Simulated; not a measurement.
**EuAs2Pd2: which magnetic order is lowest**

Aim: find out whether EuAs2Pd2 carries moments, and which collinear order costs least.

Method: PBEsol with U = 6 eV on Eu f; plane-wave spin-polarised DFT, collinear, default PAW files, self-consistent single point.

**1. The starting structure**

It takes space group Cm (No. 8, monoclinic). Conventional cell: a = 11.061 Å, b = 4.400 Å, c = 4.447 Å, α = 90.00°, β = 111.66°, γ = 90.00°. Eu has 8 Pd at 3.33 to 3.50 Å and 10 As at 3.33 to 3.88 Å nearest. Nearest to As lie 4 Pd at 2.55 to 2.59 Å and 1 As at 2.57 Å and 5 Eu at 3.35 to 3.88 Å. As has 4 Pd at 2.54 to 2.58 Å and 1 As at 2.57 Å and 5 Eu at 3.33 to 3.84 Å nearest. Nearest to Pd lie 4 As at 2.54 to 2.58 Å and 4 Pd at 3.11 to 3.14 Å and 4 Eu at 3.35 to 3.45 Å. Pd has 4 As at 2.55 to 2.59 Å and 4 Pd at 3.11 to 3.14 Å and 4 Eu at 3.33 to 3.50 Å nearest. Farther neighbours are not listed.

**2. Order 1, typed as ferro +**

The density is converged from the given moments; the state reached depends on that start.

All moments start parallel, the simplest order.

File input.yaml:

```yaml
crystal:
  lattice:
    - [5.530552, -2.199805, 0.0]
    - [5.530552, 2.199805, 0.0]
    - [-1.640904, 0.0, 4.132716]
  atoms:
    - { symbol: Eu, position: [0.999727, 0.999727, 0.991197], spin: 7.0 }
    - { symbol: As, position: [0.377211, 0.377211, 0.372741] }
    - { symbol: As, position: [0.626547, 0.626547, 0.627004] }
    - { symbol: Pd, position: [0.749601, 0.749601, 0.245717] }
    - { symbol: Pd, position: [0.251838, 0.251838, 0.752352] }
magnetization:
  spin_polarized: true
kpoints:
  mp_grid: { grid: [10, 10, 10] }
hamiltonian:
  xc: pbesol
  hubbard:
    sites: [{ species: Eu, l: f, u_eff: 6.0 }]
    projectors: ortho-atomic
scf:
  occupations: { method: fermi_dirac, width: 0.1 }
  lower_state_search: "off"
checkpoint:
  write: ground.run
  compress: false
  write_wavefunctions: false
  write_every: 100000
output:
  write_density: true
  write_potential: true
  elf: true
  volumetric_format: npy
```

The run is started by

```console
$ dft run input.yaml --threads 4 --pin off --max-ram 8192MiB --backend cpu --events-out ev --progress --plain --runs-dir out
```

Numbers of over 12 decimals in the logs are rounded to 6 here.

The program printed:

```text
Engine: dft, aarch64-unknown-linux-gnu
Pseudopotentials: kind: paw
Pseudopotential: Eu, paw, valence charge 17, recommended cutoff 420 eV (normal), Eu.paw
Pseudopotential: As, paw, valence charge 15, recommended cutoff 420 eV (normal), As.paw
Pseudopotential: Pd, paw, valence charge 18, recommended cutoff 420 eV (normal), Pd.paw
Functional definition: PBEsol
  exchange = pbesol_x
  correlation = pbesol_c
Crystal: 5 atoms, lattice volume = 100.558 Å³
Basis set: ecut = 420 eV, 1979 PW (Γ)
Bands: 54, of which v1, the nominal top of the filled ones, is band 42 counted from 1 (41 counted from 0)
Symmetry: 2 space group operations
Space group: Cm (ITA 8), of the structure as read, at distance tolerance 4.7e-5 Å
Magnetic group: BNS 8.32 (UNI 39), of the structure as read, at distance tolerance 4.7e-5 Å
k-points: 282 of 1000 (time reversal used)
Non-local potential: Eu, projectors of the file, l = 0: 3, l = 1: 2, l = 2: 2, l = 3: 3
Non-local potential: As, projectors of the file, l = 0: 2, l = 1: 2, l = 2: 3, l = 3: 1
Non-local potential: Pd, projectors of the file, l = 0: 2, l = 1: 2, l = 2: 2, l = 3: 1
PAW form: soft (Blöchl's): semilocal exchange-correlation on the pseudo side does not see the compensation charge
PAW frozen core: Eu, regenerated for the run's functional, and the local potential with it (the file was generated under x = pbe(κ = 0.804, μ = 0.219515), c = pbe(β = 0.066725))
PAW frozen core: As, regenerated for the run's functional, and the local potential with it (the file was generated under x = pbe(κ = 0.804, μ = 0.219515), c = pbe(β = 0.066725))
PAW frozen core: Pd, regenerated for the run's functional, and the local potential with it (the file was generated under x = pbe(κ = 0.804, μ = 0.219515), c = pbe(β = 0.066725))
PAW one-centre angular grid: Eu, 590 points (default); XC on 64 Gauss nodes
PAW one-centre angular grid: As, 590 points (default); XC on 64 Gauss nodes
PAW one-centre angular grid: Pd, 590 points (default); XC on 64 Gauss nodes
Initial density: superposition of atomic densities (chi_scale 0.1, normalization cell)
Starting moments: Σ|m| = 7 μB on 1 of 5 sites
Initial wavefunctions: pseudopotential atomic-orbital guess
Functional: x = pbesol(κ = 0.804, μ = 0.123457), c = pbesol(β = 0.046)
SCF iter   1: F=—  HF=-32113.278912 eV  |F-HF|=—  |Δ(HF+E_count)|=         —  Δρ=2.29e-1 (↑2.29e-1 ↓1.80e-1)  dr2=7.45e1  dr2_m=2.98e1  M=7.908 μB ∫|m|=8.140 μB  β_m=1.00  ethr=3.10e-3  ⟨swp⟩=5.8  Hψ=101512  notcnv=0
preconditioner: auto → Kerker (q_TF=auto, 2.642 Å⁻¹)  [metal: Δε(μ)=0.001 eV  Ē_g=9.274 eV  σ=0.100 eV  W_gap=0.00  n_scr=32 (ndim 8)  ℏωp=24.8 eV  f_vac=0.000  D(μ)=5.97/eV (n_scr^D=68)]
spin=Collinear: Kerker preconditioning applied to the charge; magnetization (m = ρ↑ − ρ↓) channel mixes plain (no charge-response kernel on spin).
SCF iter   2: F=—  HF=-32099.468251 eV  |F-HF|=—  |Δ(HF+E_count)|=    1.38e1  Δρ=4.26e-2 (↑4.26e-2 ↓2.48e-2)  dr2=2.70e0  dr2_m=6.44e-1  M=7.154 μB ∫|m|=7.411 μB  β_m=1.00  ethr=3.10e-3  ⟨swp⟩=3.7  Hψ=82649  notcnv=0  defer=181
SCF iter   3: F=—  HF=-32102.252910 eV  |F-HF|=—  |Δ(HF+E_count)|=    2.78e0  Δρ=2.05e-2 (↑2.05e-2 ↓1.26e-2)  dr2=9.36e-1  dr2_m=5.07e-2  M=7.065 μB ∫|m|=7.262 μB  β_m=1.00  ethr=3.10e-3  ⟨swp⟩=2.1  Hψ=48233  notcnv=0  defer=2548
SCF iter   4: F=—  HF=-32104.119509 eV  |F-HF|=—  |Δ(HF+E_count)|=    1.87e0  Δρ=1.59e-2 (↑1.59e-2 ↓5.76e-3)  dr2=3.04e-1  dr2_m=4.96e-2  M=6.984 μB ∫|m|=7.137 μB  β_m=0.30  ethr=1.13e-3  ⟨swp⟩=3.9  Hψ=59190  notcnv=0  defer=2642
SCF iter   5: F=—  HF=-32106.173242 eV  |F-HF|=—  |Δ(HF+E_count)|=    2.05e0  Δρ=4.30e-3 (↑3.05e-3 ↓4.30e-3)  dr2=5.70e-2  dr2_m=4.44e-3  M=7.028 μB ∫|m|=7.176 μB  β_m=1.00  ethr=3.66e-4  ⟨swp⟩=2.8  Hψ=52824  notcnv=0  defer=2408
SCF iter   6: F=—  HF=-32106.900238 eV  |F-HF|=—  |Δ(HF+E_count)|=   7.27e-1  Δρ=2.50e-3 (↑2.50e-3 ↓2.15e-3)  dr2=3.17e-2  dr2_m=2.70e-4  M=7.027 μB ∫|m|=7.163 μB  β_m=1.00  ethr=6.86e-5  ⟨swp⟩=2.3  Hψ=55012  notcnv=0  defer=2396
SCF iter   7: F=—  HF=-32107.233919 eV  |F-HF|=—  |Δ(HF+E_count)|=   3.34e-1  Δρ=1.14e-3 (↑9.89e-4 ↓1.14e-3)  dr2=6.17e-3  dr2_m=2.19e-4  M=7.018 μB ∫|m|=7.150 μB  β_m=1.00  ethr=3.82e-5  ⟨swp⟩=2.5  Hψ=53832  notcnv=0  defer=2396
SCF iter   8: F=—  HF=-32107.362681 eV  |F-HF|=—  |Δ(HF+E_count)|=   1.29e-1  Δρ=1.56e-3 (↑1.56e-3 ↓4.53e-4)  dr2=1.51e-3  dr2_m=7.59e-4  M=7.012 μB ∫|m|=7.143 μB  β_m=0.30  ethr=7.44e-6  ⟨swp⟩=2.2  Hψ=55134  notcnv=0  defer=2393
Mixer restart at iter 8: flushing history
spin-set hold released at iteration 8 (site moments contracting): the magnetisation degrees of freedom join the quasi-Newton model from the next iteration; the mixer history was flushed
SCF iter   9: F=—  HF=-32107.420016 eV  |F-HF|=—  |Δ(HF+E_count)|=   5.73e-2  Δρ=8.04e-4 (↑8.04e-4 ↓5.47e-4)  dr2=2.59e-4  dr2_m=3.47e-4  M=7.015 μB ∫|m|=7.144 μB  β_m=0.65  ethr=1.82e-6  ⟨swp⟩=2.0  Hψ=45528  notcnv=0  defer=2393
SCF iter  10: F=—  HF=-32107.478839 eV  |F-HF|=—  |Δ(HF+E_count)|=   5.88e-2  Δρ=1.69e-3 (↑1.69e-3 ↓3.35e-4)  dr2=1.79e-3  dr2_m=8.81e-4  M=7.013 μB ∫|m|=7.138 μB  β_m=0.51  ethr=3.12e-7  ⟨swp⟩=3.3  Hψ=63541  notcnv=0  defer=2393
SCF iter  11: F=—  HF=-32107.477799 eV  |F-HF|=—  |Δ(HF+E_count)|=   1.04e-3  Δρ=3.20e-4 (↑3.20e-4 ↓2.79e-4)  dr2=1.01e-5  dr2_m=8.05e-5  M=7.017 μB ∫|m|=7.142 μB  β_m=0.75  ethr=3.12e-7  ⟨swp⟩=2.3  Hψ=48522  notcnv=0  defer=2393
SCF iter  12: F=—  HF=-32107.477851 eV  |F-HF|=—  |Δ(HF+E_count)|=   5.22e-5  Δρ=1.04e-4 (↑1.04e-4 ↓7.78e-5)  dr2=3.04e-6  dr2_m=7.07e-6  M=7.017 μB ∫|m|=7.142 μB  β_m=0.88  ethr=1.21e-8  ⟨swp⟩=2.3  Hψ=50098  notcnv=0  defer=2393
SCF iter  13: F=—  HF=-32107.477854 eV  |F-HF|=—  |Δ(HF+E_count)|=   2.55e-6  Δρ=8.52e-6 (↑8.40e-6 ↓8.52e-6)  dr2=5.47e-7  dr2_m=8.56e-10  M=7.017 μB ∫|m|=7.142 μB  β_m=0.94  ethr=3.66e-9  ⟨swp⟩=2.2  Hψ=47715  notcnv=0  defer=2393
iter 14 met the thresholds in force, and the SCF goes on: an eigenvalue changes by 1.14 meV, over its tolerance of 0.50 meV (output.eigenvalues, Limitations)
SCF iter  14: F=-32107.477853 eV  HF=-32107.477854 eV  |F-HF|=8.52e-8  |Δ(HF+E_count)|=   3.17e-9  Δρ=3.36e-6 (↑2.62e-6 ↓3.36e-6)  dr2=3.43e-8  dr2_m=6.74e-10  M=7.017 μB ∫|m|=7.142 μB  β_m=0.79  ethr=1.20e-10  ⟨swp⟩=10.7  Hψ=144270  notcnv=0
SCF iter  15: F=-32107.477854 eV  HF=-32107.477854 eV  |F-HF|=1.02e-9  |Δ(HF+E_count)|=   3.83e-8  Δρ=1.37e-6 (↑7.07e-7 ↓1.37e-6)  dr2=2.98e-9  dr2_m=3.69e-10  M=7.017 μB ∫|m|=7.142 μB  ethr=4.14e-11  ⟨swp⟩=2.0  Hψ=87375  notcnv=0
SCF 1 converged in 15 iterations: F = -32107.477854 eV  dr2 = 2.98e-9
  greatest PAW one-centre occupation: 1.000 electrons in one spin orbital (limit 2), on the Eu atom at site 0 (counted from 0), in its partial waves of l = 0
SCF converged after 15 iterations
an eigenvalue changed by more than its tolerance at an iteration that met the thresholds in force, so the SCF went on 1 time: the last check found none over its tolerance
Magnetization: 7.0171 μB (45.0085 up, 37.9915 down)
Absolute magnetization: 7.1410 μB (∫|ρ↑−ρ↓|, with the PAW one-centre terms)
Spin contamination: 0.1002 ħ² per cell (⟨S²⟩ above its minimum at these occupations)
Per-site moments (μB) at R_I (Å): [(6.927138, 1.373706), (-0.015076, 1.051671), (-0.014476, 1.046014), (-0.010727, 1.046014), (-0.010703, 1.051671)]
Free energy (F): -32107.477854 eV
Harris-Foulkes:  -32107.477854 eV  (|F-HF|=1.02e-9)
Internal energy: -32107.410238 eV  (E = F + TS)
E sigma→0 (E₀):  -32107.444046 eV
Entropy (-TS):   -0.067616 eV (-13.523 meV/atom)
Fermi energy:    14.288484 eV
--- Per-component energies (eV) ---
  E_band       = -802.764957
  E_kinetic    = 1584.973582
  E_local      = -9547.489587  (includes V_loc(G=0)·N_el)
  E_nonlocal   = -411.120794
  E_hartree    = 4403.121094
  E_xc         = -667.915078
  E_vxc        = -782.411115  (∫ρ·V_xc dr)
  E_hubbard    = 0.187811  (on-site DFT+U / exact-exchange correction)
  E_vhub       = -20.490824  (the Hubbard potential's part of the band-sum identity)
  E_paw        = -17250.887624  (= ΣΔE_a)
  E_vpaw       = -432.471784  (= ΣTr[D̂ρ^β])
  E_aug_tail   = 0.000422  (compensation charges beyond the density's cutoff)
  E_ewald      = -10221.404801
  E_core_change = 3.124737  (= ΣΔE_core)
  E_smearing   = -0.067616  (= −TS)
  E_closure    = -0.000000  (closes the sum)
  Σ components = -32107.477854   (vs F -32107.477854, Δ=0.00e0)
--- Band table (eV; the first three rows and the last of 564) ---
  k-point 0 ↑: bands = [... 38 lower, 12.6771, 12.6808, 12.6966, 12.7792, 12.7875, 12.9448, 14.6211, 15.0023, ... 8 higher]
  k-point 1 ↑: bands = [... 38 lower, 12.6494, 12.6648, 12.6888, 12.6909, 12.7715, 13.2881, 14.2440, 14.9322, ... 8 higher]
  k-point 2 ↑: bands = [... 38 lower, 12.6554, 12.6680, 12.6856, 12.7352, 12.7425, 13.6719, 13.9266, 14.7967, ... 8 higher]
  k-point 281 ↓: bands = [... 38 lower, 15.5985, 15.7342, 17.0906, 17.5018, 18.2272, 18.9498, 19.5368, 20.6649, ... 8 higher]
Occupation matrices written to <dir>
```

Run time: 2.3 min. Hardware: 4 threads of Arm Neoverse V2, shared host; peak memory 2.4 GiB; 8.7 min of CPU time.

Site moment by atom:

| atom | site moment (μB) |
| --- | --- |
| Eu1 | 6.93 |
| As2 | -0.02 |
| As3 | -0.01 |
| Pd4 | -0.01 |
| Pd5 | -0.01 |

The run ends ferromagnetic, with moments up to 6.93 μB.

Spin density in the ac plane of the conventional cell at fractional y = 0.000, with atoms of Eu and As and Pd within 0.2 Å of it.

Ten even steps from '0' (0 e/Å³) to '9' (15 e/Å³), each cell a mean:
```
5100000000000000000000000000015
0000000000000000000000000000001
0000000000000000000000000000000
0000000000000000000000000000000
0000000000000000000000000000000
0000000000000000000000000000000
0000000000000000000000000000000
0000000000000000000000000000000
0000000000000000000000000000000
0000000000000000000000000000000
4200000000000000000000000000001
9300000000000000000000000000016
```
Columns run along a (11.1 Å), rows up along c (4.4 Å), edges of the conventional cell, whose origin can differ from the input's. Atoms in or near the plane, at fractional coordinates: Eu at (0.00, 0.01), As at (0.62, 0.63), As at (0.37, 0.37), Pd at (0.25, 0.75), Pd at (0.75, 0.25).

Valence density in the ac plane of the conventional cell at fractional y = 0.000, with atoms of Eu and As and Pd within 0.2 Å of it. It is the smooth field of the valence electrons, not physical close to the nuclei.

Ten steps, logarithmic in the rise over the least value, from '0' (0 e/Å³) to '9' (27 e/Å³), each cell a mean:
```
7531001354310000000111110001367
5310014776410000001222100001355
2100136887410000013553100000123
0000147875211100136985200000000
0000135653222211248984110000000
0000123322245421247752111110000
0000001112588621123322244310000
0000000013799521111113677521000
1210000013686310000125788520000
4431000012332100000136887410013
7642000011211000000125664200146
8742000122110000000113321000257
```
Columns run along a (11.1 Å), rows up along c (4.4 Å), edges of the conventional cell, whose origin can differ from the input's. Atoms in or near the plane, at fractional coordinates: Eu at (0.00, 0.01), As at (0.62, 0.63), As at (0.37, 0.37), Pd at (0.25, 0.75), Pd at (0.75, 0.25).

ELF in the ac plane of the conventional cell at fractional y = 0.000, with atoms of Eu and As and Pd within 0.2 Å of it. It is the smooth field of the valence electrons, not physical close to the nuclei.

Ten even steps from '0' (0.05) to '9' (0.75), each cell a mean:
```
5972123455322210134544322102895
9731235666532211257876531002799
5201246446423332578766641001477
0012356555346655675335642100011
0012246653478776763236632211000
0012234334776777764466422222100
0001222246632577777874345432210
0000012356322676677643566632200
4541001356435764455335545632102
9984001356778752222246546531138
7895001245666521012235664321389
1794012222333210012223332211694
```
Columns run along a (11.1 Å), rows up along c (4.4 Å), edges of the conventional cell, whose origin can differ from the input's. Atoms in or near the plane, at fractional coordinates: Eu at (0.00, 0.01), As at (0.62, 0.63), As at (0.37, 0.37), Pd at (0.25, 0.75), Pd at (0.75, 0.25).

**3. Order 2, typed as antiferro q=(0,1/2,1/2) +−**

Wavevectors q are in fractions of the reciprocal vectors of the first cell as typed.

Opposed moments come next; the k mesh has the same density, so that energies compare.

The cell is doubled to 10 atoms to hold this order.

input.yaml, the sections that differ from step 2:

```yaml
crystal:
  lattice:
    - [5.530552, -2.199805, 0.0]
    - [11.061104, 4.39961, 0.0]
    - [3.889648, 2.199805, 4.132716]
  atoms:
    - { symbol: Eu, position: [0.999727, 0.004265, 0.991197], spin: 7.0 }
    - { symbol: Eu, position: [0.999727, 0.504265, 0.991197], spin: -7.0 }
    - { symbol: As, position: [0.377211, 0.002235, 0.372741] }
    - { symbol: As, position: [0.377211, 0.502235, 0.372741] }
    - { symbol: As, position: [0.626547, 0.9997715, 0.627004] }
    - { symbol: As, position: [0.626547, 0.4997715, 0.627004] }
    - { symbol: Pd, position: [0.749601, 0.251942, 0.245717] }
    - { symbol: Pd, position: [0.749601, 0.751942, 0.245717] }
    - { symbol: Pd, position: [0.251838, 0.749743, 0.752352] }
    - { symbol: Pd, position: [0.251838, 0.249743, 0.752352] }
kpoints:
  mp_grid: { grid: [10, 5, 10] }
# magnetization, hamiltonian, scf, checkpoint: as in step 2
# output: removed
```

The program printed:

```text
[...]
Crystal: 10 atoms, lattice volume = 201.117 Å³
Basis set: ecut = 420 eV, 3941 PW (Γ)
Bands: 108, of which v1, the nominal top of the filled ones, is band 83 counted from 1 (82 counted from 0)
Symmetry: 1 space group operations
[...]
k-points: 252 of 500 (time reversal used)
[...]
Starting moments: Σ|m| = 14 μB on 2 of 10 sites
Starting magnetic order: antiferromagnet; a translation exchanges its spin sublattices: spin-degenerate at every k-point
[...]
SCF iter   1: F=—  HF=-64226.703244 eV  |F-HF|=—  |Δ(HF+E_count)|=         —  Δρ=2.06e-1 (↑2.06e-1 ↓2.06e-1)  dr2=1.48e2  dr2_m=5.96e1  M=0.000 μB ∫|m|=16.309 μB  β_m=1.00  ethr=3.10e-3  ⟨swp⟩=5.9  Hψ=93483  notcnv=0  defer=5
[...]
SCF iter  15: F=-64214.958199 eV  HF=-64214.958199 eV  |F-HF|=2.47e-9  |Δ(HF+E_count)|=   1.19e-7  Δρ=9.90e-7 (↑9.90e-7 ↓9.90e-7)  dr2=6.51e-9  dr2_m=3.83e-10  M=0.000 μB ∫|m|=14.237 μB  ethr=6.02e-11  ⟨swp⟩=3.0  Hψ=91825  notcnv=0
SCF 1 converged in 15 iterations: F = -64214.958199 eV  dr2 = 6.51e-9
[...]
SCF converged after 15 iterations
Magnetization: 0.0000 μB (83.0000 up, 83.0000 down)
Absolute magnetization: 14.2411 μB (∫|ρ↑−ρ↓|, with the PAW one-centre terms)
[...]
Per-site moments (μB) at R_I (Å): [(6.928433, 1.373706), (-6.928433, 1.373706), (-0.000249573, 1.051671), (0.000249573, 1.051671), (-0.000402628, 1.046014), (0.000402628, 1.046014), (0.000505897, 1.046014), (-0.000505897, 1.046014), (0.000774944, 1.051671), (-0.000774944, 1.051671)]
Free energy (F): -64214.958199 eV
[...]
Internal energy: -64214.823214 eV  (E = F + TS)
E sigma→0 (E₀):  -64214.890707 eV
Entropy (-TS):   -0.134985 eV (-13.499 meV/atom)
Fermi energy:    14.289213 eV
[...]
Occupation matrices written to <dir>
```

Run time: 3.7 min. Hardware: 4 threads; peak memory 6.1 GiB; 15 min of CPU time.

Site moment by atom:

| atom | site moment (μB) |
| --- | --- |
| Eu1 | 6.93 |
| Eu2 | -6.93 |
| As3 | 0.00 |
| As4 | 0.00 |
| As5 | 0.00 |
| As6 | 0.00 |
| Pd7 | 0.00 |
| Pd8 | 0.00 |
| Pd9 | 0.00 |
| Pd10 | 0.00 |

The run ends antiferromagnetic, with moments up to 6.93 μB, 0.249 meV an atom below the first run in free energy.

**4. Run 3 (antiferro q=(1/2,1/2,1/2) +−)**

A self-consistent run from these starting moments shows which magnetic state they lead to.

The cell is doubled to 10 atoms to hold this order.

This run holds the same structure in another cell (a 5.952 → 11.904 Å, b 11.904 → 11.061 Å, α 43.3 → 50.3°, β 62.6 → 43.3°, γ 43.4 → 21.7°).

input.yaml, the sections that differ from step 3:

```yaml
crystal:
  lattice:
    - [11.061104, -4.39961, 0.0]
    - [11.061104, 0.0, 0.0]
    - [3.889648, -2.199805, 4.132716]
  atoms:
    - { symbol: Eu, position: [0.5044015, 0.999727, 0.991197], spin: 7.0 }
    - { symbol: Eu, position: [0.0044015, 0.999727, 0.991197], spin: -7.0 }
    - { symbol: As, position: [0.8136295, 0.377211, 0.372741] }
    - { symbol: As, position: [0.3136295, 0.377211, 0.372741] }
    - { symbol: As, position: [0.686498, 0.626547, 0.627004] }
    - { symbol: As, position: [0.186498, 0.626547, 0.627004] }
    - { symbol: Pd, position: [0.8771415, 0.749601, 0.245717] }
    - { symbol: Pd, position: [0.3771415, 0.749601, 0.245717] }
    - { symbol: Pd, position: [0.623824, 0.251838, 0.752352] }
    - { symbol: Pd, position: [0.123824, 0.251838, 0.752352] }
kpoints:
  mp_grid: { grid: [5, 10, 10] }
# magnetization, hamiltonian, scf, checkpoint: as in step 3
```

The program printed:

```text
[...]
Crystal: 10 atoms, lattice volume = 201.117 Å³
Basis set: ecut = 420 eV, 3935 PW (Γ)
Bands: 108, of which v1, the nominal top of the filled ones, is band 83 counted from 1 (82 counted from 0)
Symmetry: 2 space group operations
[...]
k-points: 141 of 500 (time reversal used)
[...]
Starting moments: Σ|m| = 14 μB on 2 of 10 sites
[...]
Free energy (F): -64214.962038 eV
[...]
Internal energy: -64214.827099 eV  (E = F + TS)
E sigma→0 (E₀):  -64214.894568 eV
Entropy (-TS):   -0.134939 eV (-13.494 meV/atom)
Fermi energy:    14.288820 eV
[...]
Occupation matrices written to <dir>
[key lines of the parts left out:]
SCF converged after 15 iterations
Magnetization: 0.0000 μB (83.0000 up, 83.0000 down)
```

Run time: 2.1 min. Hardware: 4 threads; peak memory 4.1 GiB.

Site moment by atom:

| atom | site moment (μB) |
| --- | --- |
| Eu1 | 6.93 |
| Eu2 | -6.93 |
| As3 | 0.00 |
| As4 | 0.00 |
| As5 | 0.00 |
| As6 | 0.00 |
| Pd7 | -0.01 |
| Pd8 | 0.01 |
| Pd9 | 0.01 |
| Pd10 | -0.01 |

The run ends antiferromagnetic, with moments up to 6.93 μB, 0.633 meV an atom below the first run in free energy.

(Part 1 of 2 ends here.)

[Logs and program files are shortened in this print: banners, set-up blocks, solver, clock and traceback lines can be left out without a mark of their own.]

[Logs are printed without paths, hosts, clocks, repeated set-up lines and the standing remarks that a program may print on its own settings, such as how far it seeks lower states.]

[Hosts, paths, dates, database ids (printed as entryN), source tags and the programs' standing remarks are cut or masked in the printed files.]

[Where a cell is said to come from a database of computed structures, the database is the Materials Project.]
